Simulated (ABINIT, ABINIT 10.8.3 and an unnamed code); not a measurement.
**Do two plane-wave codes agree on Sr2H6Ru (Fm-3m)?**

Aim: repeat a many-body step on Sr2H6Ru (Fm-3m) in a second program.

Main program and level: ABINIT 10.8.3 and the unnamed code; LDA and many-body steps on it, plane waves.

### Step 1. The starting structure

The structure is cubic, space group Fm-3m (No. 225). Conventional cell: a = 7.600 Å, b = 7.600 Å, c = 7.600 Å, α = 90.00°, β = 90.00°, γ = 90.00°. Nearest to Sr lie 12 H at 2.69 Å. Nearest to H lie 1 Ru at 1.69 Å and 4 H at 2.40 Å and 4 Sr at 2.69 Å. Ru has 6 H at 1.69 Å nearest. Farther neighbours are not listed.

The cell and positions come from the Crystallography Open Database and are kept as given unless a step says otherwise.

### Step 2. Empty states on the mesh, 2×2×2 mesh, 217 bands

This step: ABINIT 10.8.3; DFT, LDA, plane waves, norm-conserving pseudopotentials.

The sums over transitions need many empty states on a uniform mesh; this step solves for them.

run.abi reads:

```
acell 3*1.0 Angstrom
rprim 
  0.000000000000 3.800000000000 3.800000000000
  3.800000000000 0.000000000000 3.800000000000
  3.800000000000 3.800000000000 -0.000000000000
ntypat 3
znucl 38 1 44
natom 9
typat 1 1 2 2 2 2 2 2 3
xred 
  0.250000000000 0.250000000000 0.250000000000
  0.750000000000 0.750000000000 0.750000000000
  0.777000000000 0.223000000000 0.223000000000
  0.223000000000 0.777000000000 0.223000000000
  0.223000000000 0.777000000000 0.777000000000
  0.777000000000 0.223000000000 0.777000000000
  0.223000000000 0.223000000000 0.777000000000
  0.777000000000 0.777000000000 0.223000000000
  0.000000000000 0.000000000000 0.000000000000
pp_dirpath "pseudos"
pseudos "Sr.upf, H.upf, Ru.upf"
ecut 40
ngkpt 2 2 2
nshiftk 1
shiftk 0 0 0
kptopt 1
chksymbreak 0
iscf -2
irdden 1
istwfk *1
nband 217
nbdbuf 18
tolwfr 1e-09
nstep 60
prtvol 0
indata_prefix "in"
outdata_prefix "out"
tmpdata_prefix "tmp"
```

Launch:

```bash
$ OMP_NUM_THREADS=1 mpirun -n 4 abinit run.abi > log
```

Numbers of over 12 decimals in the logs are rounded to 6 here.

Log:

```text
.Version 10.8.3 of ABINIT. v10.8.2 released Aug 2026.

 Symmetries : space group Fm -3 m (#225); Bravais cF (face-center cubic)
[... echo of the input left out ...]
== DATASET  1 ==================================================================
-   mpi_nproc: 4, omp_nthreads: 1 (-1 if OMP is not activated)
-    --> not optimal distribution: autoparal keyword recommended in input file <--

--- !DatasetInfo
iteration_state: {dtset: 1, }
dimensions: {natom: 9, nkpt: 3, mband: 217, nsppol: 1, nspinor: 1, nspden: 1, mpw: 8952, }
cutoff_energies: {ecut:  40.0, pawecutdg:  -1.0, }
[...]
2.84453    2.86180    2.86180    2.86180    2.87495    2.87495    2.87495    2.93838
   2.93839    2.94431    2.94431    2.94431    2.98680    3.01393    3.01396    3.01443
   3.02963
 prteigrs : prtvol=0 or 1, do not print more k-points.

== END DATASET(S) ==============================================================
================================================================================

 -outvars: echo values of variables after computation  --------
            nband         217
             nkpt           3
          spgroup         225
 [... the other variables as echoed above ...]

 Calculation completed.
```

It took 5 min on 4 MPI ranks of AMD EPYC 7571, shared host; peak memory 0.51 GiB.

Numbers from this step:

```
gap                                                           : 2.093 eV
k of the valence top                                          : 0, 0, 0
k of the conduction bottom                                    : 0.5, 0.5, 0
least direct gap                                              : 2.154 eV
k points computed                                             : 3
lowest point of the top converged band, above the valence top : 70.3746 eV
```

On this mesh the gap is 2.093 eV.

The density comes from a self-consistent run that is not shown.

### Step 3. Screening, 2×2×2 mesh, 93 bands, screening to 114.3 eV

The RPA dielectric matrix is built and inverted for each q.

This step: RPA screening on LDA, plane waves, norm-conserving pseudopotentials.

Changes to run.abi since step 2:

```diff
@@ -27,10 +27,11 @@
 chksymbreak 0
-iscf -2
-irdden 1
 istwfk *1
-nband 217
-nbdbuf 18
-tolwfr 1e-09
-nstep 60
-prtvol 0
+occopt 1
+irdwfk 1
+optdriver 3
+nband 93
+ecuteps 4.2
+inclvkb 2
+awtr 1
+symchi 1
 indata_prefix "in"
```

Log:

```text
.Version 10.8.3 of ABINIT. v10.8.2 released Aug 2026.

 Symmetries : space group Fm -3 m (#225); Bravais cF (face-center cubic)
[... echo of the input left out ...]
== DATASET  1 ==================================================================
-   mpi_nproc: 4, omp_nthreads: 1 (-1 if OMP is not activated)

--- !DatasetInfo
iteration_state: {dtset: 1, }
dimensions: {natom: 9, nkpt: 3, mband: 93, nsppol: 1, nspinor: 1, nspden: 1, mpw: 8952, }
cutoff_energies: {ecut:  40.0, pawecutdg:  -1.0, }
electrons: {nelect:   4.20000000E+01, charge:   0.00000000E+00, occopt:   1.00000000E+00, tsmear:   1.00000000E-02, }

 SCREENING: Calculation of the susceptibility and dielectric matrices

 Based on a program developped by R.W. Godby, V. Olevano, G. Onida, and L. Reining.
 Incorporated in ABINIT by V. Olevano, G.-M. Rignanese, and M. Torrent.
.Using double precision arithmetic ; gwpc =  8

[... cell and pseudopotentials left out ...]
--------------------------------------------------------------------------------

 ==== K-mesh for the wavefunctions ====
 Number of points in the irreducible wedge :     3
[... list of points left out ...]
 Together with 48 symmetry operations and time-reversal symmetry
 yields     8 points in the full Brillouin Zone.

 ==== Q-mesh for the screening function ====
 Number of points in the irreducible wedge :     3
[... list of points left out ...]
 Together with 48 symmetry operations and time-reversal symmetry
 yields     8 points in the full Brillouin Zone.

 setmesh: FFT mesh size selected  =    40x   40x   40
          total number of points  =        64000

 vcoul_init : cutoff-mode = AUXILIARY_FUNCTION
 q-points for optical limit:   1
     1)      0.000010    0.000020    0.000030

- screening: taking advantage of time-reversal symmetry
- Maximum band index for partially occupied states nbvw = 21
- Remaining bands to be divided among processors   nbcw = 72
- Number of bands treated by each node ~18

 Number of electrons calculated from density =   42.0000; Expected =   42.0000
 average of density, n =  0.056712
 r_s =    1.6147
 omega_plasma =   22.9716 [eV]

 calculating chi0 at frequencies [eV] :
  1    0.000000E+00    0.000000E+00
  2    0.000000E+00    2.297162E+01

--------------------------------------------------------------------------------
  q-point number  1        q = ( 0.000000, 0.000000, 0.000000) [r.l.u.]
--------------------------------------------------------------------------------
[... chi0 elements left out ...]
 For q-point:  0.000010 0.000020 0.000030
  dielectric constant =   4.5851
  dielectric constant without local fields =   5.5676

  Average fulfillment of the sum rule on Im[epsilon] for q-point    1 :     59.26  [%]
[... wings left out ...]
  q-point number  2        q = ( 0.500000, 0.000000, 0.000000) [r.l.u.]
--------------------------------------------------------------------------------
[... chi0 elements left out ...]
  Average fulfillment of the sum rule on Im[epsilon] for q-point    2 :     67.20  [%]

 [... 1 further q-points ...]
```

It took 55 s on 4 MPI ranks; peak memory 1.2 GiB.

This step gave:

```yaml
eps_infinity_with_local_fields_on_this_mesh_along_the_program_s_q_direction: 4.585
the_same_without_local_fields: 5.568
plasma_frequency: 22.97 eV
plane_waves_in_the_screening_matrix: 307
```

Local fields lower ε∞ by 18 %. On a Γ-centred mesh this coarse the value itself is usually too large, while a short band sum pulls it down.

### Step 4. ABINIT, norm-conserving, Godby-Needs plasmon pole

The self-energy is evaluated for the states that the input lists, and the levels follow from it, in one-shot runs by the linearised quasiparticle equation.

This step: G0W0 on LDA, plane waves, norm-conserving pseudopotentials.

Changes to run.abi since step 3:

```diff
@@ -30,8 +30,17 @@
 irdwfk 1
-optdriver 3
+optdriver 4
 nband 93
+gwcalctyp 0
+ecutsigx 40
+symsigma 1
+nkptgw 2
+kptgw 
+  0.0000000000 0.0000000000 0.0000000000
+  0.5000000000 0.5000000000 0.0000000000
+bdgw 
+  19 23
+  20 23
 ecuteps 4.2
-inclvkb 2
-awtr 1
-symchi 1
+irdscr 1
+ppmodel 1
 indata_prefix "in"
```

Log:

```text
.Version 10.8.3 of ABINIT. v10.8.2 released Aug 2026.

 Symmetries : space group Fm -3 m (#225); Bravais cF (face-center cubic)
[... echo of the input left out ...]
== DATASET  1 ==================================================================
-   mpi_nproc: 4, omp_nthreads: 1 (-1 if OMP is not activated)

--- !DatasetInfo
iteration_state: {dtset: 1, }
dimensions: {natom: 9, nkpt: 3, mband: 93, nsppol: 1, nspinor: 1, nspden: 1, mpw: 8952, }
cutoff_energies: {ecut:  40.0, pawecutdg:  -1.0, }
electrons: {nelect:   4.20000000E+01, charge:   0.00000000E+00, occopt:   1.00000000E+00, tsmear:   1.00000000E-02, }

 SIGMA: Calculation of the GW corrections

 Based on a program developped by R.W. Godby, V. Olevano, G. Onida, and L. Reining.
 Incorporated in ABINIT by V. Olevano, G.-M. Rignanese, and M. Torrent.
.Using double precision arithmetic ; gwpc =  8

[... cell and pseudopotentials left out ...]
--------------------------------------------------------------------------------

 ==== K-mesh for the wavefunctions ====
 Number of points in the irreducible wedge :     3
[... list of points left out ...]
 Together with 48 symmetry operations and time-reversal symmetry
 yields     8 points in the full Brillouin Zone.

 ==== Q-mesh for screening function ====
 Number of points in the irreducible wedge :     3
[... list of points left out ...]
 Together with 48 symmetry operations and time-reversal symmetry
 yields     8 points in the full Brillouin Zone.

 vcoul_init : cutoff-mode = AUXILIARY_FUNCTION
 q-points for optical limit:   1
     1)      0.000010    0.000020    0.000030
 setmesh: FFT mesh size selected  =    60x   60x   60
          total number of points  =       216000

 Number of electrons calculated from density =   42.0000; Expected =   42.0000
 average of density, n =  0.056712
 r_s =    1.6147
 omega_plasma =   22.9716 [eV]

 === KS Band Gaps ===
  >>>> For spin  1
   Minimum direct gap =   2.1537 [eV], located at k-point      :   0.5000  0.5000  0.0000
   Fundamental gap    =   2.0934 [eV], Top of valence bands at :   0.0000  0.0000  0.0000
                                       Bottom of conduction at :   0.5000  0.5000  0.0000
 SIGMA fundamental parameters:
 PLASMON POLE MODEL  1
 number of plane-waves for SigmaX                 8873
 number of plane-waves for SigmaC and W            307
 number of plane-waves for wavefunctions          8873
 number of bands                                    93
 number of independent spin polarizations            1
 number of spinorial components                      1
 number of k-points in IBZ                           3
 number of q-points in IBZ                           3
 number of symmetry operations                      48
 number of k-points in BZ                            8
 number of q-points in BZ                            8
 number of frequencies for dSigma/dE                 9
 frequency step for dSigma/dE [eV]                0.25
 number of omega for Sigma on real axis              0
 max omega for Sigma on real axis  [eV]           0.00
 zcut for avoiding poles [eV]                     0.10

 EPSILON^-1 parameters (SCR file):
 dimension of the eps^-1 matrix on file            307
 dimension of the eps^-1 matrix used               307
 number of plane-waves for wavefunctions          8873
 number of bands                                    93
 number of q-points in IBZ                           3
 number of frequencies                               2
 number of real frequencies                          1
 number of imag frequencies                          1

 matrix elements of self-energy operator (all in [eV])

 Perturbative Calculation

--- !SelfEnergy_ee
iteration_state: {dtset: 1, }
kpoint     : [   0.000,    0.000,    0.000, ]
spin       : 1
KS_gap     :    3.716
QP_gap     :    5.184
Delta_QP_KS:    1.468
data: !SigmaeeData |
     Band     E0 <VxcDFT>   SigX SigC(E0)      Z dSigC/dE  Sig(E)    E-E0       E
       19   4.731 -18.587 -21.930   3.827   0.782  -0.279 -18.209   0.379   5.110
       20   4.731 -18.587 -21.930   3.827   0.782  -0.279 -18.209   0.379   5.110
       21   4.731 -18.587 -21.930   3.827   0.782  -0.279 -18.209   0.379   5.110
       22   8.447 -13.841  -8.131  -3.461   0.821  -0.218 -11.994   1.846  10.293
       23   8.447 -13.841  -8.131  -3.461   0.821  -0.218 -11.994   1.846  10.293

--- !SelfEnergy_ee
iteration_state: {dtset: 1, }
kpoint     : [   0.500,    0.500,    0.000, ]
spin       : 1
KS_gap     :    2.154
QP_gap     :    3.293
Delta_QP_KS:    1.139
data: !SigmaeeData |
     Band     E0 <VxcDFT>   SigX SigC(E0)      Z dSigC/dE  Sig(E)    E-E0       E
       20   4.670 -18.457 -21.739   3.799   0.782  -0.279 -18.053   0.404   5.074
       21   4.670 -18.457 -21.739   3.799   0.782  -0.279 -18.053   0.404   5.074
       22   6.824 -13.676  -8.905  -2.896   0.823  -0.215 -12.133   1.543   8.367
       23   8.111 -10.143  -4.778  -3.498   0.839  -0.192  -8.576   1.567   9.678

== END DATASET(S) ==============================================================
================================================================================

 -outvars: echo values of variables after computation  --------
           etotal      0.0000000000E+00
            nband          93
             nkpt           3
          spgroup         225
 [... the other variables as echoed above ...]

 Calculation completed.
```

The job ended after 22 s (4 MPI ranks; peak memory 1.2 GiB).

This step gave:

| Item | Value |
| --- | --- |
| G0W0 gap on the points computed | 3.257 eV |
| starting gap on the mesh | 2.093 eV |
| k of the valence top | 0, 0, 0 |
| k of the conduction bottom | 0.5, 0.5, 0 |
| Z at the valence top | 0.782 |
| Z at the conduction bottom | 0.823 |
| least direct G0W0 gap on the computed points | 3.293 eV |

The gap on the mesh goes from 2.09 eV to 3.26 eV, a correction of +1.16 eV.

### Step 5. Screening, 2×2×2 mesh, 93 bands, screening to 114.3 eV

This step: RPA screening on LDA, plane waves, norm-conserving pseudopotentials.

Changes to run.abi since step 4:

```diff
@@ -30,17 +30,14 @@
 irdwfk 1
-optdriver 4
+optdriver 3
 nband 93
-gwcalctyp 0
-ecutsigx 40
-symsigma 1
-nkptgw 2
-kptgw 
-  0.0000000000 0.0000000000 0.0000000000
-  0.5000000000 0.5000000000 0.0000000000
-bdgw 
-  19 23
-  20 23
 ecuteps 4.2
-irdscr 1
-ppmodel 1
+inclvkb 2
+awtr 1
+symchi 1
+gwcalctyp 2
+nfreqre 16
+freqremax 40 eV
+nfreqim 8
+spmeth 1
+nomegasf 120
 indata_prefix "in"
```

Log:

```text
.Version 10.8.3 of ABINIT. v10.8.2 released Aug 2026.

 Symmetries : space group Fm -3 m (#225); Bravais cF (face-center cubic)
[... echo of the input left out ...]
== DATASET  1 ==================================================================
-   mpi_nproc: 4, omp_nthreads: 1 (-1 if OMP is not activated)

--- !DatasetInfo
iteration_state: {dtset: 1, }
dimensions: {natom: 9, nkpt: 3, mband: 93, nsppol: 1, nspinor: 1, nspden: 1, mpw: 8952, }
cutoff_energies: {ecut:  40.0, pawecutdg:  -1.0, }
electrons: {nelect:   4.20000000E+01, charge:   0.00000000E+00, occopt:   1.00000000E+00, tsmear:   1.00000000E-02, }

 SCREENING: Calculation of the susceptibility and dielectric matrices

 Based on a program developped by R.W. Godby, V. Olevano, G. Onida, and L. Reining.
 Incorporated in ABINIT by V. Olevano, G.-M. Rignanese, and M. Torrent.
.Using double precision arithmetic ; gwpc =  8

[... cell and pseudopotentials left out ...]
--------------------------------------------------------------------------------

 ==== K-mesh for the wavefunctions ====
 Number of points in the irreducible wedge :     3
[... list of points left out ...]
 Together with 48 symmetry operations and time-reversal symmetry
 yields     8 points in the full Brillouin Zone.

 ==== Q-mesh for the screening function ====
 Number of points in the irreducible wedge :     3
[... list of points left out ...]
 Together with 48 symmetry operations and time-reversal symmetry
 yields     8 points in the full Brillouin Zone.

 setmesh: FFT mesh size selected  =    40x   40x   40
          total number of points  =        64000

 vcoul_init : cutoff-mode = AUXILIARY_FUNCTION
 q-points for optical limit:   1
     1)      0.000010    0.000020    0.000030

- screening: taking advantage of time-reversal symmetry
- Maximum band index for partially occupied states nbvw = 21
- Remaining bands to be divided among processors   nbcw = 72
- Number of bands treated by each node ~18

 Number of electrons calculated from density =   42.0000; Expected =   42.0000
 average of density, n =  0.056712
 r_s =    1.6147
 omega_plasma =   22.9716 [eV]

 calculating chi0 at frequencies [eV] :
  1    0.000000E+00    0.000000E+00
  2    2.666667E+00    0.000000E+00
  3    5.333333E+00    0.000000E+00
[...]
23    0.000000E+00    5.850471E+01
 24    0.000000E+00    8.237527E+01

--------------------------------------------------------------------------------
  q-point number  1        q = ( 0.000000, 0.000000, 0.000000) [r.l.u.]
--------------------------------------------------------------------------------
[... chi0 elements left out ...]
  [... further frequencies ...]

 No. of calculated frequencies >  15, stop printing
 For q-point:  0.000010 0.000020 0.000030
  dielectric constant =   4.6165
  dielectric constant without local fields =   5.6131

  Average fulfillment of the sum rule on Im[epsilon] for q-point    1 :     59.26  [%]
[... wings left out ...]
  q-point number  2        q = ( 0.500000, 0.000000, 0.000000) [r.l.u.]
--------------------------------------------------------------------------------
[... chi0 elements left out ...]
  [... further frequencies ...]

 No. of calculated frequencies >  15, stop printing
  Average fulfillment of the sum rule on Im[epsilon] for q-point    2 :     67.20  [%]

 [... 1 further q-points ...]
```

Elapsed: 46 s, on 4 MPI ranks; peak memory 1.9 GiB.

Numbers from this step:

| Quantity | Value |
| --- | --- |
| ε∞ with local fields, on this mesh, along the program's q direction | 4.617 |
| the same without local fields | 5.613 |
| plasma frequency | 22.97 eV |
| plane waves in the screening matrix | 307 |

(Part 1 of 3 ends here.)

[Paths, hosts, dates, memory and timing lines, banners, echoed tables and standing remarks are left out of the program output.]

[Logs are printed without paths, hosts, clocks, repeated set-up lines and the standing remarks that a program may print on its own settings, such as how far it seeks lower states.]

[Runs of the session that timed out or met a known fault of the program may be left out.]

[Hosts, paths, dates, database ids (printed as entryN), source tags and the programs' standing remarks are cut or masked in the printed files.]

[G0W0 gaps are taken among the corrected bands and points alone; a level outside them can change the order at an edge.]

[Where the unnamed code stands beside ABINIT at settings called matched, ABINIT's density can come from a denser mesh and the files from another edition; pairs whose starting gaps differed by over 0.03 eV were left out, so agreement reads better than it is.]
